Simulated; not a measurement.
# Meshes and cutoff for the phonons of BP (F-43m), part 3 of 4

How do the frequencies of BP (F-43m) move with q mesh, k mesh and cutoff?

DFT LDA, scalar-relativistic, plane waves, PAW; PAW set soft_1.

So far. Step 6 (Another q mesh, q mesh 6×6×6): The mean frequency is 552.7 cm⁻¹, +0.0 cm⁻¹ against the base run. Step 10 (Another k mesh, k-mesh 8×8×8, q mesh 2×2×2): The highest optical mode at the zone centre (no LO-TO term) is 821.2 cm⁻¹, +0.3 cm⁻¹ against the base run. The relaxed cell has a = 4.491 Å (conventional setting).

### 11. Another k mesh, q mesh 2×2×2

The k mesh is changed to 12×12×12 on a small fixed q mesh, to find the coarsest that serves.

Contents of input.yaml:

```yaml
crystal:
  lattice:
    - [0.0, 2.2452912154, 2.2452912154]
    - [2.2452912154, 0.0, 2.2452912154]
    - [2.2452912154, 2.2452912154, 0.0]
  atoms:
    - { symbol: B, position: [0.0, 0.0, 0.0] }
    - { symbol: P, position: [0.25, 0.25, 0.25] }
kpoints:
  mp_grid: { grid: [12, 12, 12] }
hamiltonian:
  xc: lda
  pseudopotentials: { kind: paw, paw: { folder: soft_1 }, xc_functional: pbe }
scf:
  occupations: { method: fixed }
output:
  eigenvalues: true
phonons:
  method: dfpt
  dielectric: true
  rigid_motions: translations
  qmesh: [2, 2, 2]
  temperatures: { t_max: 1000, t_step: 50 }
  qpath:
    path:
      - [[0.0, 0.0, 0.0], [-0.5, -0.5, 0.0], [-0.375, -0.375, 0.25]]
      - [[-0.375, 0.0, 0.375], [0.0, 0.0, 0.0], [0.0, 0.0, 0.5], [-0.5, -0.25, 0.25], [-0.5, -0.5, 0.0]]
    npoints: 10
```

Started as:

```
> dft run input.yaml --threads 4 --pin off --max-ram 10240MiB --backend cpu --events-out ev --progress --plain --runs-dir out
```

Numbers of over 12 decimals in the logs are rounded to 6 here.

Log:

```text
[...]
Crystal: 2 atoms, lattice volume = 22.639 Å³
Basis set: ecut = 420 eV, 459 PW (Γ), exchange–correlation on 48×48×48 points (8 copies of the dense FFT grid, shifted against one another)
Bands: 8, of which v1, the nominal top of the filled ones, is band 4 counted from 1 (3 counted from 0)
Symmetry: 24 space group operations
[...]
optical modes at Γ + LO–TO along q̂ = [0.0000, 1.0000, 0.0000]:
      ω (cm⁻¹)  modes    IR ((D/Å)²/amu)
        820.90      2             2.3604
        828.24      1             1.1802
  optical modes at Γ + LO–TO along q̂ = [0.0000, 0.0000, 1.0000]:
      ω (cm⁻¹)  modes    IR ((D/Å)²/amu)
        820.90      2             2.3604
        828.24      1             1.1802
--- Phonons (arbitrary-q DFPT): 3 irreducible q on the 2×2×2 mesh ---
[...]
interpolated dispersion: 63 rows × 6 modes
[...]
[key lines of the parts left out:]
SCF converged after 7 iterations
Free energy (F): -876.637424 eV
Fermi energy:    9.465788 eV
```

Wall time 12 s (4 threads of Intel Xeon Platinum 8488C (Sapphire Rapids), shared host); peak memory 0.69 GiB.

The highest optical mode at the zone centre (no LO-TO term) is 820.9 cm⁻¹, +0.0 cm⁻¹ against the base run.

### 12. Another k mesh, k-mesh 18×18×18, q mesh 2×2×2

The k mesh is changed to 18×18×18 on a small fixed q mesh, to find the coarsest that serves.

input.yaml: that of step 11 with these lines changed.

```diff
@@ -9,3 +9,3 @@
 kpoints:
-  mp_grid: { grid: [12, 12, 12] }
+  mp_grid: { grid: [18, 18, 18] }
 hamiltonian:
```

Log:

```text
[...]
Crystal: 2 atoms, lattice volume = 22.639 Å³
Basis set: ecut = 420 eV, 459 PW (Γ), exchange–correlation on 48×48×48 points (8 copies of the dense FFT grid, shifted against one another)
Bands: 8, of which v1, the nominal top of the filled ones, is band 4 counted from 1 (3 counted from 0)
Symmetry: 24 space group operations
[...]
optical modes at Γ + LO–TO along q̂ = [0.0000, 1.0000, 0.0000]:
      ω (cm⁻¹)  modes    IR ((D/Å)²/amu)
        820.89      2             2.3607
        828.23      1             1.1803
  optical modes at Γ + LO–TO along q̂ = [0.0000, 0.0000, 1.0000]:
      ω (cm⁻¹)  modes    IR ((D/Å)²/amu)
        820.89      2             2.3607
        828.23      1             1.1803
--- Phonons (arbitrary-q DFPT): 3 irreducible q on the 2×2×2 mesh ---
[...]
interpolated dispersion: 63 rows × 6 modes
[...]
[key lines of the parts left out:]
SCF converged after 7 iterations
Free energy (F): -876.637461 eV
Fermi energy:    9.465748 eV
```

The job ended after 26 s (4 threads; peak memory 1.1 GiB).

Frequencies (cm⁻¹) solved at each irreducible wavevector; negative means imaginary. Frequencies by wavevector, by row:

```
q in reciprocal lattice units  star  mode 1  mode 2  mode 3  mode 4  mode 5  mode 6
                        0 0 0     1       0       0       0   820.9   820.9   820.9
                     0 0 -0.5     4     223     223   517.8     775   782.5   782.5
                  0 -0.5 -0.5     3   311.9   311.9   536.6   729.3   729.3     804
```

The highest optical mode at the zone centre (no LO-TO term) is 820.9 cm⁻¹, -0.0 cm⁻¹ against the base run.

### 13. The series together

Times are for 4 threads of Intel Xeon Platinum 8488C (Sapphire Rapids), shared host. The series side by side:

```
no.    k-mesh  lowest mode on the q mesh (acoustic modes at Γ apart) (cm⁻¹)  highest frequency on the path or at a solved wavevector (cm⁻¹)   time  memory (GiB)
  1     8×8×8                                                         222.7                                                           830.6  5.2 s          0.57
  2  12×12×12                                                         223.0                                                           830.3   12 s          0.69
  3  18×18×18                                                         223.0                                                           830.3   26 s           1.1
```

The runs together. Phonon density of states against wavenumber; read off at these points; values in 1/cm⁻¹/cell:

```
wavenumber (cm⁻¹)    8×8×8  12×12×12  18×18×18
                5        0         0         0
               25   5.0e-5    5.0e-5    5.0e-5
               45   2.1e-4    2.1e-4    2.1e-4
               75   6.2e-4    6.2e-4    6.2e-4
               95  0.00101   0.00101   0.00101
              115  0.00152   0.00152   0.00151
              135  0.00217   0.00216   0.00215
              165   0.0035   0.00348   0.00348
              185  0.00477   0.00474   0.00473
              205  0.00666   0.00661    0.0066
              225   0.0109    0.0109    0.0109
              255   0.0115    0.0115    0.0115
              275   0.0115    0.0115    0.0115
              295   0.0116    0.0116    0.0116
              305   0.0116    0.0116    0.0116
              315  0.00998    0.0102    0.0102
              345  0.00655   0.00657   0.00658
              365  0.00678   0.00679   0.00679
              385  0.00779    0.0078    0.0078
              405  0.00336   0.00339   0.00339
              435  0.00322   0.00322   0.00322
              455  0.00467   0.00467   0.00467
              475  0.00936   0.00936   0.00936
              485   0.0175    0.0176    0.0176
              495   0.0145    0.0145    0.0145
              525  0.00159   0.00158   0.00157
              545        0         0         0
              565        0         0         0
              585        0         0         0
              615        0         0         0
              635        0         0         0
              655        0         0         0
              675        0         0         0
              705        0         0         0
              725   5.8e-4    3.6e-4    3.5e-4
              745   0.0263    0.0264    0.0264
              765   0.0295    0.0297    0.0297
              785   0.0562    0.0563    0.0563
              795   0.0436    0.0436    0.0436
              815   0.0179    0.0177    0.0177
              835   1.5e-4    1.2e-4    1.2e-4
```

The runs together, line C_V. C_V against temperature; values in J/mol-atom/K:

```
temperature (K)  8×8×8  12×12×12 = 18×18×18
              0      0                    0
             50  0.593                 0.59
            100   3.37                 3.36
            150   6.51                 6.50
            200   9.49                 9.49
            250   12.2                 12.2
            300   14.5                 14.5
            350   16.3                 16.3
            400   17.8                 17.8
            450   18.9                 18.9
            500   19.9                 19.9
            550   20.6                 20.6
            600   21.2                 21.2
            650   21.7                 21.7
            700   22.1                 22.1
            750   22.4                 22.4
            800   22.7                 22.7
            850   22.9                 22.9
            900   23.1                 23.1
            950   23.3                 23.3
           1000   23.5                 23.5
```

### 14. Another cutoff, cutoff 170 eV, q mesh 2×2×2

The cutoff is set to 170 eV on a small fixed q mesh.

input.yaml: that of step 12 with these lines changed.

```diff
@@ -9,3 +9,3 @@
 kpoints:
-  mp_grid: { grid: [18, 18, 18] }
+  mp_grid: { grid: [12, 12, 12] }
 hamiltonian:
@@ -19,4 +19,2 @@
   method: dfpt
-  dielectric: true
-  rigid_motions: translations
   qmesh: [2, 2, 2]
@@ -28 +26,3 @@
     npoints: 10
+basis:
+  ecutwfc: 170
```

Log:

```text
Warning: basis.ecutwfc = 170 eV is below the records' recommended 420 eV, and the density's cutoff is lower with it unless basis.ecutrho_ratio is high enough to keep the records' density cutoff: compare with a run at a higher cutoff
[...]
Crystal: 2 atoms, lattice volume = 22.639 Å³
Basis set: ecut = 170 eV, 113 PW (Γ), exchange–correlation on 30×30×30 points (8 copies of the dense FFT grid, shifted against one another)
Bands: 8, of which v1, the nominal top of the filled ones, is band 4 counted from 1 (3 counted from 0)
Symmetry: 24 space group operations
k-points: 72 of 1728 (time reversal used)
[...]
SCF iter   1: F=—  HF=-875.485267 eV  |F-HF|=—  |Δ(HF+E_count)|=         —  Δρ=8.96e-2  dr2=1.83e0  ethr=3.10e-3  ⟨swp⟩=4.5  Hψ=3933  notcnv=0  defer=98
[...]
SCF iter   7: F=-874.824527 eV  HF=-874.824527 eV  |F-HF|=4.77e-12  |Δ(HF+E_count)|=  3.45e-10  Δρ=1.98e-7  dr2=7.97e-12  ethr=1.00e-12  ⟨swp⟩=6.9  Hψ=3594  notcnv=0
SCF 1 converged in 7 iterations: F = -874.824527 eV  dr2 = 7.97e-12
[...]
k-points: 280 of 1728 (irreducible under 4 space group operations, time reversal used)
[...]
SCF iter   3: F=-874.824527 eV  HF=-874.824527 eV  |F-HF|=1.82e-12  |Δ(HF+E_count)|=  3.18e-12  Δρ=1.56e-7  dr2=3.70e-12  ethr=1.00e-12  ⟨swp⟩=1.0  Hψ=5600  notcnv=0
SCF 2 converged in 3 iterations: F = -874.824527 eV  dr2 = 3.70e-12
[...]
SCF converged after 7 iterations
Free energy (F): -874.824527 eV
[...]
Internal energy: -874.824527 eV  (E = F + TS)
E sigma→0 (E₀):  -874.824527 eV
Fermi energy:    9.669193 eV
[...]
--- Band table (eV; the first three rows and the last of 72) ---
[...]
ASR residual: 1.127e-4 → 0.000e0 eV/Å²; symmetrization residual: 1.123e-7 eV/Å²
  ASR residual per site (eV/Å²): 8.22e-5 1.13e-4
  Γ frequencies (cm⁻¹): 0.00 0.00 0.00 849.95 849.95 849.95
  Unit cell's response to a homogeneous field, on a k mesh of 12×12×12: 1 representative field direction (Σ response iterations 7)
  ε∞ (high-frequency dielectric tensor):
        9.013003     0.000000     0.000000
       -0.000000     9.013003     0.000000
        0.000000     0.000000     9.013003
  ε⁰ (static dielectric tensor): not given — the deck does not say what the cell's rigid motions are, and on a molecule in a box or a wire the rigid rotations would enter the sum over the modes at Γ. For a crystal or a slab, whose only rigid motions are the translations, set phonons.rigid_motions: translations.
  Born effective charges Z* (e; rows j = field, columns β = displacement):
    site 0:
        -0.46460   -0.00000   -0.00000
        -0.00000   -0.46460    0.00000
         0.00000    0.00000   -0.46460
    site 1:
         0.46460    0.00000    0.00000
         0.00000    0.46460   -0.00000
         0.00000   -0.00000    0.46460
  Z* charge neutrality: 2.502e-6 e pre-enforcement
[...]
optical modes at Γ without the LO–TO term, one row a degenerate level:
      ω (cm⁻¹)  modes    IR ((D/Å)²/amu)
        849.95      3             1.8643
  optical modes at Γ + LO–TO along q̂ = [1.0000, 0.0000, 0.0000]:
      ω (cm⁻¹)  modes    IR ((D/Å)²/amu)
        849.95      2             1.2429
        853.77      1             0.6214
  optical modes at Γ + LO–TO along q̂ = [0.0000, 1.0000, 0.0000]:
      ω (cm⁻¹)  modes    IR ((D/Å)²/amu)
        849.95      2             1.2429
        853.77      1             0.6214
  optical modes at Γ + LO–TO along q̂ = [0.0000, 0.0000, 1.0000]:
      ω (cm⁻¹)  modes    IR ((D/Å)²/amu)
        849.95      2             1.2429
        853.77      1             0.6214
--- Phonons (arbitrary-q DFPT): 3 irreducible q on the 2×2×2 mesh ---
[...]
interpolated dispersion: 63 rows × 6 modes
[...]
```

The job ended after 4.7 s (4 threads; peak memory 0.56 GiB).

The run finished; it serves as a test, and its numbers are not taken as the result.

### 15. Another cutoff, cutoff 230 eV, q mesh 2×2×2

The cutoff is set to 230 eV on a small fixed q mesh.

input.yaml: that of step 14 with these lines changed.

```diff
@@ -27,2 +27,2 @@
 basis:
-  ecutwfc: 170
+  ecutwfc: 230
```

Log:

```text
[...]
Crystal: 2 atoms, lattice volume = 22.639 Å³
Basis set: ecut = 230 eV, 169 PW (Γ), exchange–correlation on 32×32×32 points (8 copies of the dense FFT grid, shifted against one another)
Bands: 8, of which v1, the nominal top of the filled ones, is band 4 counted from 1 (3 counted from 0)
Symmetry: 24 space group operations
k-points: 72 of 1728 (time reversal used)
[...]
SCF iter   1: F=—  HF=-877.008206 eV  |F-HF|=—  |Δ(HF+E_count)|=         —  Δρ=9.45e-2  dr2=2.22e0  ethr=3.10e-3  ⟨swp⟩=4.6  Hψ=4056  notcnv=0  defer=123
[...]
SCF iter   8: F=-876.203916 eV  HF=-876.203916 eV  |F-HF|=2.27e-13  |Δ(HF+E_count)|=  2.16e-11  Δρ=1.04e-8  dr2=9.83e-15  ethr=1.00e-12  ⟨swp⟩=8.5  Hψ=3551  notcnv=0
SCF 1 converged in 8 iterations: F = -876.203916 eV  dr2 = 9.83e-15
[...]
k-points: 280 of 1728 (irreducible under 4 space group operations, time reversal used)
[...]
SCF iter   3: F=-876.203916 eV  HF=-876.203916 eV  |F-HF|=2.84e-11  |Δ(HF+E_count)|=  5.83e-11  Δρ=5.60e-7  dr2=5.32e-11  ethr=1.25e-12  ⟨swp⟩=4.4  Hψ=11886  notcnv=0
SCF 2 converged in 3 iterations: F = -876.203916 eV  dr2 = 5.32e-11
[...]
SCF converged after 8 iterations
Free energy (F): -876.203916 eV
[...]
Internal energy: -876.203916 eV  (E = F + TS)
E sigma→0 (E₀):  -876.203916 eV
Fermi energy:    9.520421 eV
[...]
--- Band table (eV; the first three rows and the last of 72) ---
[...]
ASR residual: 1.658e-6 → 0.000e0 eV/Å²; symmetrization residual: 2.291e-8 eV/Å²
  ASR residual per site (eV/Å²): 1.34e-6 1.66e-6
  Γ frequencies (cm⁻¹): 0.00 0.00 0.00 841.79 841.79 841.79
[...]
ε∞ (high-frequency dielectric tensor):
        9.118594     0.000000     0.000000
       -0.000000     9.118594     0.000000
        0.000000     0.000000     9.118594
[...]
Born effective charges Z* (e; rows j = field, columns β = displacement):
    site 0:
        -0.57903    0.00000   -0.00000
        -0.00000   -0.57903   -0.00000
         0.00000   -0.00000   -0.57903
    site 1:
         0.57903    0.00000    0.00000
         0.00000    0.57903    0.00000
        -0.00000    0.00000    0.57903
  Z* charge neutrality: 7.976e-6 e pre-enforcement
[...]
optical modes at Γ without the LO–TO term, one row a degenerate level:
      ω (cm⁻¹)  modes    IR ((D/Å)²/amu)
        841.79      3             2.8959
  optical modes at Γ + LO–TO along q̂ = [1.0000, 0.0000, 0.0000]:
      ω (cm⁻¹)  modes    IR ((D/Å)²/amu)
        841.79      2             1.9306
        847.69      1             0.9653
  optical modes at Γ + LO–TO along q̂ = [0.0000, 1.0000, 0.0000]:
      ω (cm⁻¹)  modes    IR ((D/Å)²/amu)
        841.79      2             1.9306
        847.69      1             0.9653
  optical modes at Γ + LO–TO along q̂ = [0.0000, 0.0000, 1.0000]:
      ω (cm⁻¹)  modes    IR ((D/Å)²/amu)
        841.79      2             1.9306
        847.69      1             0.9653
--- Phonons (arbitrary-q DFPT): 3 irreducible q on the 2×2×2 mesh ---
[...]
interpolated dispersion: 63 rows × 6 modes
[...]
```

Wall time 5.7 s (4 threads); peak memory 0.54 GiB; 19 s of CPU time.

The run finished; it serves as a test, and its numbers are not taken as the result.

[end of part 3 of 4]

[Logs are printed without paths, hosts, clocks, repeated set-up lines and the standing remarks that a program may print on its own settings, such as how far it seeks lower states.]

[Hosts, paths, dates, database ids (printed as entryN), source tags and the programs' standing remarks are cut or masked in the printed files.]
